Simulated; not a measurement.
# Angle-resolved view of the (111) face of rock-salt TaC (slab Ta6C5)

Wanted: the bands by layer, the work function or ionisation potential, and valence spectra of the (111) face of rock-salt TaC (slab Ta6C5).

Main program and level: unnamed code; DFT, PBE, plane-wave PAW, default files, scalar-relativistic, in the first sound run; inputs show where later runs differ.

The database entry behind the starting cell differs from later determinations by our own check (0.1 to 0.3 % short, probably kX units), so it need not match the best structure at ambient conditions.

### Step 1. The structure

Symmetry: Fm-3m, No. 225, cubic system. Conventional cell: a = 4.446 Å, b = 4.446 Å, c = 4.446 Å, α = 90.00°, β = 90.00°, γ = 90.00°. Ta has 6 C at 2.22 Å nearest. C has 6 Ta at 2.22 Å nearest. Farther neighbours are not listed.

Structure file:

```cif
data_structure
_symmetry_space_group_name_H-M 'P 1'
_symmetry_Int_Tables_number 1
_cell_length_a 3.1438
_cell_length_b 3.1438
_cell_length_c 3.1438
_cell_angle_alpha 60.000
_cell_angle_beta 60.000
_cell_angle_gamma 60.000
_cell_volume 21.97
loop_
_atom_site_label
_atom_site_type_symbol
_atom_site_fract_x
_atom_site_fract_y
_atom_site_fract_z
_atom_site_occupancy
Ta1 Ta 0.00000 0.00000 0.00000 1
C2 C 0.50000 0.50000 0.50000 1
```

### Step 2. The crystal that the slab is cut from

The crystal itself, as given and without relaxation, is the reference for what the surface changes.

input.yaml

```yaml
crystal:
  lattice:
    - [0.0, 2.223, 2.223]
    - [2.223, 0.0, 2.223]
    - [2.223, 2.223, 0.0]
  atoms:
    - { symbol: Ta, position: [0.0, 0.0, 0.0] }
    - { symbol: C, position: [0.5, 0.5, 0.5] }
kpoints:
  mp_grid: { grid: [16, 16, 16] }
scf:
  occupations: { method: fermi_dirac, width: 0.05 }
  n_extra_bands: 12
hamiltonian:
  xc: pbe
  pseudopotentials: { kind: paw }
output:
  forces: true
  stress: true
  efg: { contact_densities: true }
  dos:
    projected: true
    de: 0.05
    e_range: [-30, 12]
    nscf_kmesh: { grid: [22, 22, 22] }
```

Run with:

```sh
$ dft run input.yaml --threads 2 --pin off --max-ram 6144MiB --backend cpu --events-out ev --progress --plain --runs-dir out
```

Numbers of over 12 decimals in the logs are rounded to 6 here.

Output:

```text
scf.n_extra_bands = 12 over 9 filled bands (N_el = 17.0): the run solves 21 bands
Ta: output.efg is read without spin–orbit coupling, which moves field gradients at and beside such atoms by some per cent and up to a factor of two; PAW files take it under magnetization.noncollinear and magnetization.spin_orbit
Engine: dft, aarch64-unknown-linux-gnu
Pseudopotentials: kind: paw
Pseudopotential: Ta, paw, valence charge 13, recommended cutoff 420 eV (normal), Ta.paw
Pseudopotential: C, paw, valence charge 4, recommended cutoff 420 eV (normal), C.paw
Functional definition: PBE
  parameter kappa = 0.804
  parameter beta = 0.066725
  exchange = pbe_x(kappa = kappa, mu = beta*pi^2/3)
  correlation = pbe_c(beta = beta)
Crystal: 2 atoms, lattice volume = 21.971 Å³
Basis set: ecut = 420 eV, 411 PW (Γ), exchange–correlation on 48×48×48 points (8 copies of the dense FFT grid, shifted against one another)
Bands: 21, of which v1, the nominal top of the filled ones, is band 9 counted from 1 (8 counted from 0)
Symmetry: 48 space group operations
Space group: Fm-3m (ITA 225), of the structure as read, at distance tolerance 2.8e-5 Å
k-points: 145 of 4096
Non-local potential: Ta, projectors of the file, l = 0: 3, l = 1: 2, l = 2: 2, l = 3: 1
Non-local potential: C, projectors of the file, l = 0: 2, l = 1: 2, l = 2: 1
PAW form: soft (Blöchl's): semilocal exchange-correlation on the pseudo side does not see the compensation charge
PAW one-centre angular grid: Ta, 590 points (default); XC on 64 Gauss nodes
PAW one-centre angular grid: C, 110 points (default); XC on 64 Gauss nodes
Initial density: superposition of atomic densities (neutral atoms: chi_scale 0, normalization atom), corrected by the library's trained network
Initial wavefunctions: pseudopotential atomic-orbital guess
Functional: x = pbe(κ = 0.804, μ = 0.219515), c = pbe(β = 0.066725)
SCF iter   1: F=—  HF=-10184.382865 eV  |F-HF|=—  |Δ(HF+E_count)|=         —  Δρ=1.80e-3  dr2=4.16e-4  ethr=1.77e-3  ⟨swp⟩=6.1  Hψ=14618  notcnv=0  defer=223
preconditioner: auto → none  [metal: Δε(μ)=0.051 eV  Ē_g=19.620 eV  σ=0.050 eV  W_gap=0.25  n_scr=8 (ndim 8)  ℏωp=23.8 eV  f_vac=0.000  D(μ)=0.34/eV (n_scr^D=0)  sad-step TF]
SCF iter   2: F=—  HF=-10184.382532 eV  |F-HF|=—  |Δ(HF+E_count)|=   3.33e-4  Δρ=1.32e-3  dr2=3.30e-4  ethr=2.44e-6  ⟨swp⟩=2.2  Hψ=4957  notcnv=0  defer=317
SCF iter   3: F=—  HF=-10184.382567 eV  |F-HF|=—  |Δ(HF+E_count)|=   3.46e-5  Δρ=2.52e-4  dr2=9.31e-6  ethr=1.94e-6  ⟨swp⟩=2.1  Hψ=2903  notcnv=0  defer=317
SCF iter   4: F=—  HF=-10184.382564 eV  |F-HF|=—  |Δ(HF+E_count)|=   2.25e-6  Δρ=8.32e-5  dr2=8.60e-7  ethr=5.48e-8  ⟨swp⟩=1.5  Hψ=2587  notcnv=0  defer=317
iter 5 did not close the SCF: its close was put off for the readings that it lacked (scf_convergence_deferred on its scf_iter line)
SCF iter   5: F=-10184.382564 eV  HF=-10184.382564 eV  |F-HF|=2.04e-10  |Δ(HF+E_count)|=   6.99e-8  Δρ=3.77e-6  dr2=1.14e-9  ethr=5.06e-9  ⟨swp⟩=1.4  Hψ=2574  notcnv=0  defer=317
SCF iter   6: F=-10184.382564 eV  HF=-10184.382564 eV  |F-HF|=2.18e-11  |Δ(HF+E_count)|=  5.66e-10  Δρ=1.11e-6  dr2=7.73e-11  ethr=6.71e-12  ⟨swp⟩=6.0  Hψ=11730  notcnv=0
SCF 1 converged in 6 iterations: F = -10184.382564 eV  dr2 = 7.73e-11
  greatest PAW one-centre occupation: 0.999 electrons in one spin orbital (limit 2), on the Ta atom at site 0 (counted from 0), in its partial waves of l = 0
NSCF: frozen V_eff on 328 k-points
SCF converged after 6 iterations
Free energy (F): -10184.382564 eV
Harris-Foulkes:  -10184.382564 eV  (|F-HF|=2.18e-11)
Internal energy: -10184.379525 eV  (E = F + TS)
E sigma→0 (E₀):  -10184.381045 eV
Entropy (-TS):   -0.003039 eV (-1.520 meV/atom)
Fermi energy:    20.141447 eV
--- Per-component energies (eV) ---
  E_band       = -62.044352
  E_kinetic    = 457.725426
  E_local      = -548.757880  (includes V_loc(G=0)·N_el)
  E_nonlocal   = 41.120082
  E_hartree    = 187.038329
  E_xc         = -268.374752
  E_vxc        = -266.105191  (∫ρ·V_xc dr)
  E_paw        = -8496.032846  (= ΣΔE_a)
  E_vpaw       = -120.103612  (= ΣTr[D̂ρ^β])
  E_aug_tail   = 0.000142  (compensation charges beyond the density's cutoff)
  E_ewald      = -1557.098026
  E_smearing   = -0.003039  (= −TS)
  E_closure    = 0.000000  (closes the sum)
  Σ components = -10184.382564   (vs F -10184.382564, Δ=0.00e0)
--- Forces (eV/Å), atoms counted from 1 ---
  atom   1  Ta    -0.00000000     0.00000000    -0.00000000
  atom   2  C      0.00000000    -0.00000000     0.00000000
  max |Σ_I F_I| component: 1.05e-29 eV/Å
--- Stress (GPa, compression-positive) ---
        6.698259       0.000000      -0.000000
        0.000000       6.698259      -0.000000
       -0.000000       0.000000       6.698259
  P = ⅓ Tr σ = 6.6983 GPa (66.983 kbar)
--- PAW observables at the nuclei: V_zz in 10²¹ V/m², potentials from the cell's mean, atoms counted from 1 ---
  atom   1  Ta V_zz =    +0.000000   η = 0.0000   by run symmetry: forbidden
            electrostatic potential = -14500.608562 V   contact ρ = 8154446.846193 e/Å³
  atom   2  C  V_zz =    -0.000000   η = 0.0000   by run symmetry: forbidden
            electrostatic potential = -431.045942 V   contact ρ = 868.454116 e/Å³
--- Band table (eV; the first three rows and the last of 145) ---
  k-point 0: bands = [... 5 lower, 18.8165, 18.8165, 18.8165, 19.6614, 19.6614, 19.6614, 20.8299, 20.8299, ... 8 higher]
  k-point 1: bands = [... 5 lower, 18.2080, 18.5543, 18.5543, 19.3095, 19.3095, 20.0329, 21.6640, 21.6640, ... 8 higher]
  k-point 2: bands = [... 5 lower, 17.1703, 17.6776, 17.6776, 19.4870, 19.4870, 20.4562, 23.0128, 23.0128, ... 8 higher]
  k-point 144: bands = [... 5 lower, 14.8384, 15.1397, 15.1397, 21.7817, 21.7817, 24.3187, 25.1945, 26.6145, ... 8 higher]
```

It took 5.8 s on 2 threads of Arm Neoverse V2, shared host; peak memory 0.3 GiB.

This step gave:

| Property | Result |
| --- | --- |
| free energy | -10184.3826 eV |
| energy at zero smearing | -10184.3810 eV |
| smearing term TS | 0.003039 eV |
| Fermi energy | 20.14 eV |
| symmetry operations | 48 |
| pressure | 6.698 GPa |
| zero of energy | Fermi level |
| share of occupied states in no projected shell | 0.006 of the occupied states in the window |
| DOS at the Fermi level | 0.6199 states/eV/cell |

Maxima picked by a test of local sharpness, so broad peaks and shoulders can be missing; peaks within 0.45 eV of a curve's cut are left out. Valence peaks, by row:

| photon energy (eV) | binding energy (eV) | height (% of the maximum within 13 eV) | main shell | its share (%) |
| --- | --- | --- | --- | --- |
| 21.2 | 4.9 | 100 | Ta 5d | 51.14 |
| 21.2 | 0.45 | 24.09 | Ta 5d | 71.23 |
| 40.8 | 11.8 | 22.56 | C 2s | 53.29 |
| 40.8 | 4.9 | 100 | Ta 5d | 53.26 |
| 40.8 | 0.45 | 24.64 | Ta 5d | 72.52 |
| 1487 | 11.8 | 30.65 | Ta 5d | 58.09 |
| 1487 | 4.85 | 100 | Ta 5d | 97.79 |
| 1487 | 0.4 | 33.44 | Ta 5d | 98.16 |
| 8048 | 11.9 | 29.97 | Ta 5d | 58.47 |
| 8048 | 4.85 | 100 | Ta 5d | 96.45 |
| 8048 | 0.4 | 33.41 | Ta 5d | 96.94 |
| 9252 | 11.9 | 31.31 | Ta 5d | 55.66 |
| 9252 | 4.85 | 100 | Ta 5d | 95.94 |
| 9252 | 0.4 | 33.39 | Ta 5d | 96.46 |

The spectra weight each projected shell by its atomic cross section (Dirac–Hartree–Slater) and angular factor, for linear light with the analyser at 0° from the polarisation. Broadening, on top of any smearing of the DOS itself: a Gaussian of 0.45 eV and a Lorentzian of 0.05 eV plus 0.08 times the binding energy (full widths), Fermi edge at 77 K. The files freeze Ta 4f, so the spectra stop above those lines. Curves are cut 10 eV under the photon energy, above any shell that the free atom's threshold puts out of reach, or at the lower edge of the window: 11.2 eV at 21.2 eV, 16.4 eV at 40.8 eV, 16.4 eV at 1486.7 eV, 16.4 eV at 8047.8 eV and 16.4 eV at 9251.7 eV. Dipole terms alone, which is rough above 3 keV; no background, satellites or final-state effects.

Share of each shell in the spectrum's area (%), by photon energy:

| shell | 21.2 eV | 40.8 eV | 1486.7 eV | 8047.8 eV | 9251.7 eV |
| --- | --- | --- | --- | --- | --- |
| Ta 6s | 0.0 | 0.0 | 2.6 | 10.7 | 12.7 |
| Ta 6p* | 0.3 | 0.1 | 0.4 | 1.4 | 1.5 |
| Ta 5d | 51.8 | 51.4 | 87.1 | 83.0 | 80.9 |
| C 2s | 1.0 | 10.9 | 9.5 | 4.9 | 4.9 |
| C 2p | 46.9 | 37.5 | 0.4 | 0.0 | 0.0 |

Cross sections used, in Mb an electron:

| shell | 21.2 eV | 40.8 eV | 1486.7 eV | 8047.8 eV | 9251.7 eV |
| --- | --- | --- | --- | --- | --- |
| Ta 6s | 0.025 | 0.013 | 2.3e-4 | 1.1e-5 | 8.5e-6 |
| Ta 6p* | 0.22 | 0.039 | 8.8e-5 | 3.4e-6 | 2.5e-6 |
| Ta 5d | 5.2 | 1.4 | 0.0012 | 1.6e-5 | 1.0e-5 |
| C 2s | 0.58 | 0.56 | 3.1e-4 | 2.0e-6 | 1.3e-6 |
| C 2p | 2.7 | 0.84 | 9.8e-6 | 1.2e-8 | 6.5e-9 |

At this lattice the functional leaves a pressure of 6.7 GPa, which widens the bands against the functional's own equilibrium. At the Fermi level the DOS is 0.62 states/eV a cell, and on the broadened curves Ta 5d holds 70 % of the total there.

### Step 3. Relaxation

System of this step: Ta6C5. The cell holds 11 atoms: 6 Ta and 5 C. Its edges and angles: a = 3.144 Å, b = 3.144 Å, c = 26.834 Å, α = 90.0°, β = 90.0°, γ = 60.0°. It derives from TaC. How the cell was made: not stoichiometric; both faces alike. Regions: L1, 1 atom (1 Ta); L2, 1 atom (1 C); L3, 1 atom (1 Ta); mid, 3 atoms (2 Ta and 1 C); rest, 5 atoms (3 C and 2 Ta). Vacuum lies along c.

The cut or typed positions aren't at rest, and spectra shift with geometry, so the relaxation comes first. 3 atoms are held to stand for the bulk.

input.yaml

```yaml
crystal:
  lattice:
    - [3.1437967492, 0.0, 0.0]
    - [1.5718983746, 2.7226078491, 0.0]
    - [0.0, 0.0, 26.8344964841]
  atoms:
    - { symbol: Ta, position: [0.0, 1.0, 0.739141742] }
    - { symbol: C, position: [0.666666667, 0.666666667, 0.691313394] }
    - { symbol: Ta, position: [0.333333333, 0.333333333, 0.643485045] }
    - { symbol: C, position: [0.0, 0.0, 0.595656697] }
    - { symbol: Ta, position: [0.666666667, 0.666666667, 0.547828348] }
    - { symbol: C, position: [0.333333333, 0.333333333, 0.5] }
    - { symbol: Ta, position: [0.0, 1.0, 0.452171652] }
    - { symbol: C, position: [0.666666667, 0.666666667, 0.404343303] }
    - { symbol: Ta, position: [0.333333333, 0.333333333, 0.356514955] }
    - { symbol: C, position: [0.0, 0.0, 0.308686606] }
    - { symbol: Ta, position: [0.666666667, 0.666666667, 0.260858258] }
kpoints:
  mp_grid: { grid: [12, 12, 1] }
scf:
  occupations: { method: fermi_dirac, width: 0.05 }
  n_extra_bands: 10
hamiltonian:
  xc: pbe
  pseudopotentials: { kind: paw }
output:
  forces: true
  write_potential: true
  volumetric_format: []
relax:
  f_tol: 0.03
  max_steps: 45
  constraints: [{ sites: [4, 5, 6] }]
```

Output:

```text
[...]
Crystal: 11 atoms, lattice volume = 229.685 Å³
Basis set: ecut = 420 eV, 4445 PW (Γ), exchange–correlation on 48×48×360 points (8 copies of the dense FFT grid, shifted against one another)
Bands: 59, of which v1, the nominal top of the filled ones, is band 49 counted from 1 (48 counted from 0)
Symmetry: 12 space group operations
[...]
k-points: 19 of 144
[...]
SCF iter   1: F=—  HF=-60851.924014 eV  |F-HF|=—  |Δ(HF+E_count)|=         —  Δρ=4.16e-3  dr2=3.89e-1  ethr=1.77e-3  ⟨swp⟩=8.1  Hψ=5284  notcnv=0  defer=6
[...]
SCF iter   6: F=-60851.892803 eV  HF=-60851.892799 eV  |F-HF|=4.44e-6  |Δ(HF+E_count)|=   3.92e-5  Δρ=5.03e-5  dr2=7.65e-6  ethr=2.30e-8  ⟨swp⟩=13.7  Hψ=12263  notcnv=0
SCF 1 converged in 6 iterations: F = -60851.892803 eV  dr2 = 7.65e-6
[...]
relax step   1: F+E_penalty+E_count = -60851.89280333 eV  Δ(F+E_penalty+E_count) = +0.000e0 eV  max|allowed force component| = 1.627e0 eV/Å  Δτ_max = 0.0000 Å  (6 SCF iters, dr2 threshold 2.25e-5 eV, accepted)
[...]
iter 1 solved again at ethr=2.73e-3 eV; its pass at ethr=3.10e-3 eV (dr2=2.68e0 eV) is discarded
[...]
SCF iter   6: F=-60852.045065 eV  HF=-60852.045066 eV  |F-HF|=6.17e-7  |Δ(HF+E_count)|=   2.61e-5  Δρ=4.80e-5  dr2=1.00e-5  ethr=1.02e-7  ⟨swp⟩=12.8  Hψ=12166  notcnv=0
SCF 2 converged in 6 iterations: F = -60852.045065 eV  dr2 = 1.00e-5
relax step   2: F+E_penalty+E_count = -60852.04506546 eV  Δ(F+E_penalty+E_count) = -1.523e-1 eV  max|allowed force component| = 1.444e0 eV/Å  Δτ_max = 0.1498 Å  (6 SCF iters, dr2 threshold 1.00e-4 eV, accepted)
[...]
SCF iter   5: F=-60852.168116 eV  HF=-60852.168140 eV  |F-HF|=2.43e-5  |Δ(HF+E_count)|=   2.27e-5  Δρ=9.40e-5  dr2=4.48e-5  ethr=1.02e-7  ⟨swp⟩=13.8  Hψ=12236  notcnv=0
SCF 3 converged in 5 iterations: F = -60852.168116 eV  dr2 = 4.48e-5
relax step   3: F+E_penalty+E_count = -60852.16811573 eV  Δ(F+E_penalty+E_count) = -1.231e-1 eV  max|allowed force component| = 2.562e-1 eV/Å  Δτ_max = 0.0534 Å  (5 SCF iters, dr2 threshold 1.00e-4 eV, accepted)
[...]
relax step   4: F+E_penalty+E_count = -60852.17371714 eV  Δ(F+E_penalty+E_count) = -5.601e-3 eV  max|allowed force component| = 8.390e-2 eV/Å  Δτ_max = 0.0139 Å  (5 SCF iters, dr2 threshold 4.10e-6 eV, accepted)
SCF iter   1: F=—  HF=-60852.174452 eV  |F-HF|=—  |Δ(HF+E_count)|=         —  Δρ=3.10e-4  dr2=7.42e-4  ethr=3.97e-6  ⟨swp⟩=2.0  Hψ=1814  notcnv=0  defer=32
[...]
SCF iter   5: F=-60852.174151 eV  HF=-60852.174151 eV  |F-HF|=3.62e-8  |Δ(HF+E_count)|=   1.70e-8  Δρ=3.23e-6  dr2=4.95e-8  ethr=1.02e-10  ⟨swp⟩=12.6  Hψ=9664  notcnv=0
SCF 5 converged in 5 iterations: F = -60852.174151 eV  dr2 = 4.95e-8
relax step   5: F+E_penalty+E_count = -60852.17415128 eV  Δ(F+E_penalty+E_count) = -4.341e-4 eV  max|allowed force component| = 1.732e-3 eV/Å  Δτ_max = 0.0037 Å  (5 SCF iters, accepted)
NSCF: frozen V_eff on 19 k-points
the band table was solved once a step of the walk had ended and its energy, with any forces and stress, was formed, with the checks that follow a solve (6203 applications of the Hamiltonian). They found nothing against the state; the energy, forces and stress were not computed again (output.eigenvalues in the input reference)
WARN: The output density's exchange-correlation potential varies sharply where the density is thin. Do not read a vacuum level from v_tot or v_xc, or from such a field of the output density. On a cell that repeats whose density bears no net charge and no dipole along the vacuum's axis use v_es (v_loc + v_h of the components); under efield.dipole_correction with no amplitude use v_es + v_field, which holds any externa [...]
SCF converged after 5 iterations
Free energy (F): -60852.174151 eV
[...]
Internal energy: -60852.137115 eV  (E = F + TS)
E sigma→0 (E₀):  -60852.155633 eV
Entropy (-TS):   -0.037036 eV (-3.367 meV/atom)
Fermi energy:    9.074197 eV
[...]
--- Forces (eV/Å), atoms counted from 1 ---
  atom   1  Ta     0.00000000    -0.00000000     0.00173208
  atom   2  C      0.00000000     0.00000000     0.00126855
  atom   3  Ta    -0.00000000     0.00000000    -0.00015732
  atom   4  C      0.00000000     0.00000000    -0.00139701
  atom   5  Ta     0.00000000    -0.00000000    -0.23292344
  atom   6  C      0.00000000     0.00000000     0.00000000
  atom   7  Ta     0.00000000     0.00000000     0.23292344
  atom   8  C      0.00000000    -0.00000000     0.00139701
  atom   9  Ta    -0.00000000    -0.00000000     0.00015732
  atom  10  C      0.00000000    -0.00000000    -0.00126855
  atom  11  Ta     0.00000000     0.00000000    -0.00173208
  max |Σ_I F_I| component: 1.85e-17 eV/Å
--- Band table (eV; the first three rows and the last of 19) ---
  k-point 0: bands = [... 45 lower, 8.0937, 8.0937, 8.3680, 8.4219, 8.8424, 8.8424, 9.3951, 9.3951, ... 6 higher]
  k-point 1: bands = [... 45 lower, 7.9576, 8.2786, 8.3424, 8.3939, 8.7537, 8.9376, 9.2886, 9.5487, ... 6 higher]
  k-point 2: bands = [... 45 lower, 7.8757, 8.0508, 8.0709, 8.7409, 8.8744, 9.3035, 9.3837, 9.7117, ... 6 higher]
  k-point 18: bands = [... 45 lower, 8.2909, 8.7592, 8.7592, 10.0085, 10.0085, 10.1772, 10.7974, 10.7974, ... 6 higher]
--- Relaxed structure (5 steps of the walk, 5 accepted, 0 SCFs on fresh bases) ---
  F+E_penalty+E_count = -60852.17415128 eV   max|allowed force component| = 1.732e-3 eV/Å
  atoms:
    - { symbol: Ta, position: [0.0, 1.0, 0.738495] }
    - { symbol: C, position: [0.666667, 0.666667, 0.695535] }
    - { symbol: Ta, position: [0.333333, 0.333333, 0.646631] }
    - { symbol: C, position: [-1.4116132914864204e-17, -1.521586652847081e-17, 0.597397] }
    - { symbol: Ta, position: [0.666667, 0.666667, 0.547828348] }
    - { symbol: C, position: [0.333333, 0.333333, 0.5] }
    - { symbol: Ta, position: [0.0, 1.0, 0.452172] }
    - { symbol: C, position: [0.666667, 0.666667, 0.402603] }
    - { symbol: Ta, position: [0.333333, 0.333333, 0.353369] }
    - { symbol: C, position: [-1.788267520991032e-17, -1.5215866528471196e-17, 0.304465] }
    - { symbol: Ta, position: [0.666667, 0.666667, 0.261505] }
```

It took 38 s on 2 threads; peak memory 0.52 GiB.

Step by step:

| step | energy less that of the first step (eV) | largest force component (eV/Å) |
| --- | --- | --- |
| 1 | 0.0000 | 1.6273 |
| 2 | -0.1523 | 1.4439 |
| 3 | -0.2753 | 0.2562 |
| 4 | -0.2809 | 0.0839 |
| 5 | -0.2813 | 0.0017 |

Forces are held to the 12 operations that the run works with; a distortion that breaks them can't arise in this run.

The atoms that moved most (Å):

| atom | dx | dy | dz | length |
| --- | --- | --- | --- | --- |
| C10 | 0.000 | 0.000 | -0.113 | 0.113 |
| C2 | 0.000 | 0.000 | 0.113 | 0.113 |
| Ta3 | 0.000 | 0.000 | 0.084 | 0.084 |
| Ta9 | 0.000 | 0.000 | -0.084 | 0.084 |
| C4 | 0.000 | 0.000 | 0.047 | 0.047 |
| C8 | 0.000 | 0.000 | -0.047 | 0.047 |
| Ta11 | 0.000 | 0.000 | 0.017 | 0.017 |
| Ta1 | 0.000 | 0.000 | -0.017 | 0.017 |

This step gave:

| Item | Value |
| --- | --- |
| free energy | -60852.1742 eV |
| energy at zero smearing | -60852.1556 eV |
| smearing term TS | 0.03704 eV |
| Fermi energy | 9.074 eV |
| symmetry operations | 12 |
| work function, upper face | 4.73 eV |
| work function, lower face | 4.73 eV |

The relaxation ends 26 meV an atom lower, with a largest force component of 0.0017 eV/Å on the free atoms.

(Part 1 of 4 ends here.)

[Logs are printed without paths, hosts, clocks, repeated set-up lines and the standing remarks that a program may print on its own settings, such as how far it seeks lower states.]

[Hosts, paths, dates, database ids (printed as entryN), source tags and the programs' standing remarks are cut or masked in the printed files.]

[Maps of the electrostatic potential energy from the program leave out the sawtooth potential of an applied field or a dipole correction, so their vacuum need not be flat; work functions include it.]
